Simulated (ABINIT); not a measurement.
TlBr (Pm-3m), treated twice.

```xyz
2
Lattice="3.9800 0.0000 0.0000 0.0000 3.9800 0.0000 0.0000 0.0000 3.9800" Properties=species:S:1:pos:R:3 pbc="T T T"
Tl    0.0000    0.0000    0.0000
Br    1.9900    1.9900    1.9900
```

The cell and positions come from the Crystallography Open Database and are kept as given unless a step says otherwise. Spin-orbit coupling is left out unless a run names it.

The first (ABINIT, G0W0 on PBE, norm-conserving files, 2×2×2 mesh, 35 bands, screening to 87.1 eV, Godby-Needs plasmon pole) moved the gap on the mesh from 1.86 eV to 2.25 eV.

Question: What gap does the second give (ABINIT, self-consistent COHSEX on PBE, norm-conserving files, 2×2×2 mesh, 35 bands, screening to 87.1 eV, static, carried to self-consistency)?

3.45 eV, that is +1.20 eV from the first. The static self-energy lacks the factor Z, and iterating it weakens the screening, so it overshoots.

The 2×2×2 mesh is coarse for this cell, which bears on the long-range parts of exchange and screening.

Where an edge is built on 6p states of lead, bismuth or thallium, scalar-relativistic gaps usually stand too wide, by a few tenths to over one eV.

Measured cost of this study's runs, whether or not they are used above (ABINIT, PBE, TlBr, 2 atoms, cutoff 27 Ha), all on 4 MPI ranks of Arm Neoverse V2, shared host:

| run | k-mesh | bands | screening cutoff | frequencies | runs | wall time |
| --- | --- | --- | --- | --- | --- | --- |
| SCF | 6×6×6 | – | – | – | 1 | 6.8 s |
| states at fixed density | 2×2×2 | 39 | – | – | 1 | 3.5 s |
| screening | 2×2×2 | 35 | 3.2 Ha | plasmon pole | 1 | 2.5 s |
| G0W0 self-energy | 2×2×2 | 35 | 3.2 Ha | plasmon pole | 1 | 2.5 s |
| self-consistent COHSEX self-energy, one cycle | 2×2×2 | 35 | 3.2 Ha | – | 6 | 4.3 to 4.4 s each |
| screening, one cycle | 2×2×2 | 35 | 3.2 Ha | – | 10 | 2.2 to 2.3 s each |

Each time is that of one step. Some steps read the files of earlier runs, which need not all be listed here.

[Paths, hosts, dates, memory and timing lines, banners, echoed tables and standing remarks are left out of the program output.]

[Logs are printed without paths, hosts, clocks, repeated set-up lines and the standing remarks that a program may print on its own settings, such as how far it seeks lower states.]

[Runs of the session that timed out or met a known fault of the program may be left out.]

[Hosts, paths, dates, database ids (printed as entryN), source tags and the programs' standing remarks are cut or masked in the printed files.]

[G0W0 gaps are taken among the corrected bands and points alone; a level outside them can change the order at an edge.]

[Where the unnamed code stands beside ABINIT at settings called matched, ABINIT's density can come from a denser mesh and the files from another edition; pairs whose starting gaps differed by over 0.03 eV were left out, so agreement reads better than it is.]
